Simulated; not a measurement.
# GaBO3 (R-3c): V_O, q = +2, part 2 of 2

How does the lattice of GaBO3 (R-3c) respond to V_O at charge +2, and which states lie at the filling edge? The model is a cell of 80 host atoms with 1 O taken out.

Plane-wave PAW DFT, PBEsol; relaxation and single points of a defect supercell at fixed charge in a uniform background.

So far. Step 2 (Relaxing the atoms, PBEsol): Among the atoms that came to bonding distance: B62–O68 1.49 Å (from 2.86).

## (3) Single point

Level of this step: plane-wave PAW DFT, PBEsol; single point of a charged defect supercell on the structure relaxed with PBEsol.

The relaxed structure is kept and the sampling changed to a 2×2×2 shifted mesh. This run also reports how far each state near the gap is spread.

The sampling is now a 2×2×2 shifted mesh.

Input file qp2.point/input.yaml:

```yaml
crystal:
  checkpoint: "../qp2.relax.run"
  host: checkpoint
total_charge: 2
basis:
  ecutwfc: 420
  xc_grid: 2
hamiltonian:
  xc: pbesol
kpoints:
  mp_grid: { grid: [2, 2, 2], shift: [0.5, 0.5, 0.5] }
scf:
  occupations: { method: fermi_dirac, width: 0.01 }
  max_iter: 100
output:
  forces: true
  eigenvalues: true
  charged_corrections:
    epsilon: [3.9, 3.9, 3.48]
    static_epsilon: [10.39, 10.39, 11.08]
    defect_position: [0.625, 0.474462, 0.275538]
  eigenstates: { localisation: true }
  populations: true
  band_densities: [{ bands: [v1, v1] }, { bands: [c1, c1] }]
  write_density: true
  write_potential: true
  volumetric_format: npy
  elf: true
checkpoint:
  read: "../qp2.relax.run"
  write: "../qp2.point.run"
  compress: false
  write_wavefunctions: false
  write_every: 100000
```

Command:

```
> dft run input.yaml --threads 4 --pin off --max-ram 7536MiB --backend cpu --events-out ev --progress --plain --runs-dir out
```

Numbers of over 12 decimals in the logs are rounded to 6 here.

Log:

```text
[...]
crystal.checkpoint: the structure is that of <dir>, a `relax` run, at its step 25: its result, under pbesol at a charge of 2 e; 79 atoms read, 0 with a starting moment; crystal.structure_sha256 for this input is
[...]
Crystal: 79 atoms, lattice volume = 688.139 Å³
Basis set: ecut = 420 eV, 13447 PW (Γ), exchange–correlation on 150×150×150 points (8 copies of the dense FFT grid, shifted against one another)
Bands: 347, of which v1, the nominal top of the filled ones, is band 268 counted from 1 (267 counted from 0)
Symmetry: 1 space group operations
[...]
k-points: 4 of 8 (time reversal used)
[...]
Stability of the state it starts from, as read at its close in the unpolarized treatment: not read negative (Ritz values of 1 − χ₀K, real part plus size of imaginary part, from 1.1 to 1.3, by its mixing steps under no symmetry)
[...]
iter 1 solved again at ethr=1.20e-6 eV; its pass at ethr=3.10e-3 eV (dr2=6.44e-3 eV) is discarded
[...]
SCF iter   8: F=-88763.845324 eV  HF=-88763.845324 eV  |F-HF|=7.03e-9  |Δ(HF+E_count)|=   3.91e-8  Δρ=8.40e-7  dr2=5.83e-9  ethr=1.87e-11  ⟨swp⟩=8.8  Hψ=8192  notcnv=0
SCF 1 converged in 8 iterations: F = -88763.845324 eV  dr2 = 5.83e-9
[...]
SCF converged after 8 iterations
Free energy (F): -88763.845324 eV
[...]
Internal energy: -88763.845324 eV  (E = F + TS)
E sigma→0 (E₀):  -88763.845324 eV
Fermi energy:    9.378440 eV
[...]
--- Forces (eV/Å), atoms counted from 1 ---
  atom   1  Ga    -0.00035959    -0.00033591    -0.00302168
  atom   2  Ga    -0.00174704     0.00119341    -0.00366470
  [... 12 atoms left out ...]
  atom  15  O      0.01595758    -0.00681860    -0.00899400
  [... 9 atoms left out ...]
  atom  25  O     -0.01833894    -0.02120389    -0.05260893
  [... 2 atoms left out ...]
  atom  28  O      0.01898401    -0.03403695    -0.01142424
  [... 12 atoms left out ...]
  atom  41  Ga    -0.01928437    -0.00180732     0.01528556
  [... 3 atoms left out ...]
  atom  45  O      0.05823956    -0.00587165     0.00152842
  atom  46  O     -0.00428235    -0.02288250     0.00597557
  [... 15 atoms left out ...]
  atom  62  B      0.04455327    -0.03307408     0.01753198
  [... 4 atoms left out ...]
  atom  67  O      0.02359220    -0.04824179    -0.00290210
  [... 3 atoms left out ...]
  atom  71  Ga     0.01143279     0.02447948    -0.01031991
  [... 4 atoms left out ...]
  atom  76  O     -0.01120439    -0.00044719    -0.03316714
  [... 3 atoms left out ...]
  max |Σ_I F_I| component: 6.47e-6 eV/Å
[...]
F Makov-Payne    = n/a  (the rows are of the electrons' constant alone; dft place-levels tells what screens the charge)
[...]
--- Band table (eV) ---
[...]
[... further k-points left out ...]
--- Löwdin populations: 79 sites ---
  site symbol       q [e]
     0     Ga     11.9472
     1     Ga     11.9439
  [... 12 atoms left out ...]
    14      O      6.4778
  [... 9 atoms left out ...]
    24      O      6.4607
  [... 2 atoms left out ...]
    27      O      6.4705
  [... 12 atoms left out ...]
    40     Ga     11.9108
  [... 3 atoms left out ...]
    44      O      6.4729
    45      O      6.4749
  [... 15 atoms left out ...]
    61      B      2.4151
  [... 4 atoms left out ...]
    66      O      6.4833
  [... 3 atoms left out ...]
    70     Ga     11.9184
  [... 4 atoms left out ...]
    75      O      6.4602
  [... 3 atoms left out ...]
  spilling = 0.004433 (of n_electrons = 536.000000)
--- Band densities, each state counted as filled ---
  window                                       electrons  max residual (eV)  cut levels
  bands: [v1, v1]                               2.000000             2.7e-9           0
  bands: [c1, c1]                               2.000000             4.9e-4           0
```

Run time: 1.8 min. Hardware: 4 threads of Intel Xeon Platinum 8259CL at 2.50GHz (Skylake/Cascade Lake), shared host; peak memory 4.6 GiB.

The column dr2 measures how far the density is from self-consistency, as an energy; F and HF (Harris–Foulkes) agree once it is small.

Under PBEsol at a 2×2×2 shifted mesh the largest force component on this structure is 0.07 eV/Å.

From eigenstates.tsv, first k-point; energies on the run's zero. The participation number counts the atoms that a state is spread over, of 79; bands count from 0.

```csv
spin,band,energy (eV),occupation,participation,largest share on,share
both,262,7.332,2.00,35.5,O35,0.06
both,263,7.345,2.00,26.7,O54,0.09
both,264,7.367,2.00,29.4,O5,0.08
both,265,7.415,2.00,24.2,O16,0.09
both,266,7.430,2.00,31.3,O29,0.06
both,267,7.465,2.00,16.9,O18,0.14
both,268,11.290,0.00,32.1,Ga71,0.11
both,269,12.073,0.00,49.4,Ga60,0.07
both,270,12.729,0.00,29.6,Ga71,0.13
both,271,12.901,0.00,16.6,Ga41,0.21
both,272,13.030,0.00,35.7,Ga60,0.09
```

Under PBEsol at the first k-point of a 2×2×2 shifted mesh, the highest filled state is spread over 17 of 79 atoms, and the lowest empty one, 3.82 eV above it, is spread over 32 of 79 atoms.

Löwdin populations of the atoms near the centre, and their excess over far atoms of the same element, which can also hold differences between inequivalent host sites (the log counts sites from 0):

```csv
atom,distance from the centre (Å),electrons,excess
Ga71,2.25,11.918,-0.027
Ga41,2.27,11.911,-0.035
B62,2.32,2.415,0.013
O76,2.41,6.460,-0.014
O25,2.49,6.461,-0.013
O28,2.59,6.471,-0.004
O67,2.61,6.483,0.009
O15,2.70,6.478,0.004
```

Smooth density of the highest filled band in the ac plane at fractional y = 0.474, through the centre, with atoms of O and Ga within 0.45 Å of it.

Ten steps, logarithmic in the rise over the least value, from '_' (0.000 Å⁻³) to '@' (0.054 Å⁻³), each cell a mean:
```
::::..__..::--..____....______----....--====::______________
::....______....______________....____....::....__________..
----::..____________________::--==--..____________________::
==****==::..______..________::==##%%++::..____......::..__..
--**@@@@##**::__..::--::::..__--**@@@@##++::__::==--====--__
..--##@@@@@@**--..::--====--..__--**%%@@@@++::..--++**##**--
::__::==**@@##++::__..----==::..__..--**%%**==....==++####++
--..____..--++==::______....::..______..--==--..__..::--++++
::..________......________________________....________..::--
......__________....________..______....________________....
........::::..__..::::..__..----....::--::..____......______
........--==--....::--::..__::::::..::--==--..____....____..
....__..::--==--......::..____........::====--..____________
..________..::--::____....______________..::::..____________
::::..__________..________________________________________..
::====--..______..::::..______________________........______
..==##**++--..____::==--..____________________..::----::____
__::==**##**--..__..::==++++--..________________::--++++--__
____..::--++==::______::##%%**--..________________..++##++--
..________..::..________==****==::__________________::==++--
..________________________::----::..__________________..::::
..__________________________............__________________..
..____......____......____..----....----::..______________..
--::____::--::____......____--++==..--====--..____________::
```
Columns run along a (10.8 Å), rows up along c (10.8 Å). Atoms in or near the plane, at fractional coordinates: O at (0.12, 0.28), O at (0.13, 0.77), Ga at (0.00, 0.00), O at (0.39, 0.22), Ga at (0.00, 0.50), O at (0.37, 0.74), O at (0.62, 0.78), Ga at (0.50, 0.00), O at (0.86, 0.23), Ga at (0.48, 0.53), O at (0.88, 0.73).

Smooth density of the lowest empty band in the ac plane at fractional y = 0.474, through the centre, with atoms of O and Ga within 0.45 Å of it.

Values in Å⁻³, 13 rows by 16 columns, each cell a mean:
```
0.00 0.00 0.00 0.00 0.00 0.00 0.00 0.00 0.00 0.00 0.00 0.00 0.00 0.00 0.00 0.00
0.00 0.00 0.00 0.00 0.00 0.00 0.00 0.00 0.00 0.00 0.00 0.00 0.00 0.00 0.00 0.00
0.00 0.01 0.00 0.00 0.00 0.00 0.00 0.00 0.00 0.00 0.01 0.00 0.00 0.00 0.00 0.00
0.00 0.00 0.01 0.00 0.00 0.00 0.00 0.00 0.00 0.00 0.00 0.00 0.00 0.00 0.00 0.00
0.00 0.00 0.00 0.00 0.00 0.00 0.01 0.00 0.00 0.00 0.00 0.00 0.00 0.00 0.00 0.00
0.00 0.00 0.00 0.00 0.00 0.00 0.02 0.02 0.01 0.00 0.00 0.00 0.00 0.00 0.00 0.00
0.00 0.00 0.00 0.00 0.00 0.00 0.01 0.05 0.06 0.05 0.01 0.00 0.00 0.00 0.00 0.00
0.00 0.00 0.00 0.00 0.00 0.00 0.00 0.03 0.10 0.12 0.04 0.00 0.00 0.00 0.00 0.00
0.00 0.00 0.00 0.00 0.00 0.00 0.00 0.01 0.03 0.07 0.05 0.02 0.00 0.00 0.00 0.00
0.00 0.00 0.00 0.00 0.00 0.00 0.00 0.00 0.01 0.03 0.04 0.02 0.01 0.01 0.00 0.00
0.00 0.00 0.00 0.00 0.00 0.00 0.00 0.00 0.00 0.01 0.02 0.02 0.01 0.00 0.00 0.00
0.00 0.00 0.00 0.00 0.00 0.00 0.00 0.00 0.00 0.00 0.00 0.01 0.00 0.00 0.00 0.00
0.00 0.00 0.00 0.00 0.00 0.00 0.00 0.00 0.00 0.00 0.00 0.00 0.00 0.00 0.00 0.00
```
Columns run along a (10.8 Å), rows up along c (10.8 Å). Atoms in or near the plane, at fractional coordinates: O at (0.12, 0.28), O at (0.13, 0.77), Ga at (0.00, 0.00), O at (0.39, 0.22), Ga at (0.00, 0.50), O at (0.37, 0.74), O at (0.62, 0.78), Ga at (0.50, 0.00), O at (0.86, 0.23), Ga at (0.48, 0.53), O at (0.88, 0.73).

ELF in the ac plane at fractional y = 0.474, through the centre, with atoms of O and Ga within 0.45 Å of it. It is the smooth field of the valence electrons, not physical close to the nuclei.

Ten even steps from '0' (0.00) to '9' (0.84), each cell a mean:
```
001258862011111001248862011111
111113543100001211113553100001
454310112332002565310112221001
699973014787411799973003576301
399788304899951399688303899851
159748831699984149659821798994
315888961168897314889950278898
610367751014677400256631026899
410012210001223200001110001345
111110000001111111221001111111
011465200111110012576201321110
001379730111110001489730232110
001248873001111111268862011111
111114664200001112124553100001
565311122221000001101112221001
799973002466420000000014675201
499688302799973000000026999730
159659831599898410000015898972
115888951158899720000001588997
300356641014799830000000137898
200001110001245420000000001344
111321000101111110121001101111
012576201221110011466201221110
001489730122110001389730121110
```
Columns run along a (10.8 Å), rows up along c (10.8 Å). Atoms in or near the plane, at fractional coordinates: O at (0.12, 0.28), O at (0.13, 0.77), Ga at (0.00, 0.00), O at (0.39, 0.22), Ga at (0.00, 0.50), O at (0.37, 0.74), O at (0.62, 0.78), Ga at (0.50, 0.00), O at (0.86, 0.23), Ga at (0.48, 0.53), O at (0.88, 0.73).

From the caveats of place-levels on the PBEsol run of this state at a 2×2×2 shifted mesh, each cut to its opening words:

- charge +2: it parts from the run at its places by a charge that spreads by about 2.1 Å along one vector (1.3 Å or more is wide), by its potential at epsilon [3.9, 3.9, [...]
- charge +2: the far atoms show a dipole or second moment of the defect's charge, for which the correction takes or leaves out 0.227 eV: further moments aren't read, and [...]
- charge +2: its displacements don't fall off away from the defect: farther atoms stand 0.058 Å off the host's places

## (4) Results

```
charge                                                                 : +2
total moment                                                           : none, the run has no spin polarisation
energy gained in the first finished relaxation of this state as set up : 6.21 eV, from the randomly displaced start
largest displacement from the ideal sites                              : 1.07 Å
atoms nearest to the centre                                            : Ga 2.25, Ga 2.27, B 2.32, O 2.41, O 2.49, O 2.59, O 2.61 Å
highest filled state at the first k-point                              : spread over 17 of 79 atoms
lowest empty state at the first k-point                                : 3.82 eV above it, spread over 32 of 79 atoms
```

In words: At charge +2 the cell relaxes by 6.21 eV from its start (a figure that depends in part on that start) in its first finished relaxation; after the last one (PBEsol) atoms stand up to 1.07 Å from the ideal sites; at the first k-point the highest filled state is spread over 17 of 79 atoms and the lowest empty one lies 3.82 eV above it. place-levels (PBEsol) holds charge +2 at 0 μB, and puts (+2/+1) at 3.00 eV (no change of the lowest state) above the valence top, with a gap of 4.17 eV. The energy fell by 6.205 eV from the randomly displaced start; against the sites as typed, B62 ends farthest off, by 1.07 Å, once the mean shift is taken out. Against a neutral run at the same places, place-levels reads the difference in charge as wide (2.12 Å where it is widest against the cell, wide from 1.32 Å); the carrier so read can be that of either run. What this leaves open: PBEsol makes the gap too small and tends to spread out bound carriers.

[Logs are printed without paths, hosts, clocks, repeated set-up lines and the standing remarks that a program may print on its own settings, such as how far it seeks lower states.]

[Hosts, paths, dates, database ids (printed as entryN), source tags and the programs' standing remarks are cut or masked in the printed files.]

[A defect's name tells the site on which it was built; relaxed atoms can leave that site.]

[For some hosts the program warned that the k-mesh of the response run may be too coarse for force constants and the static dielectric constant; such warnings are not shown here.]
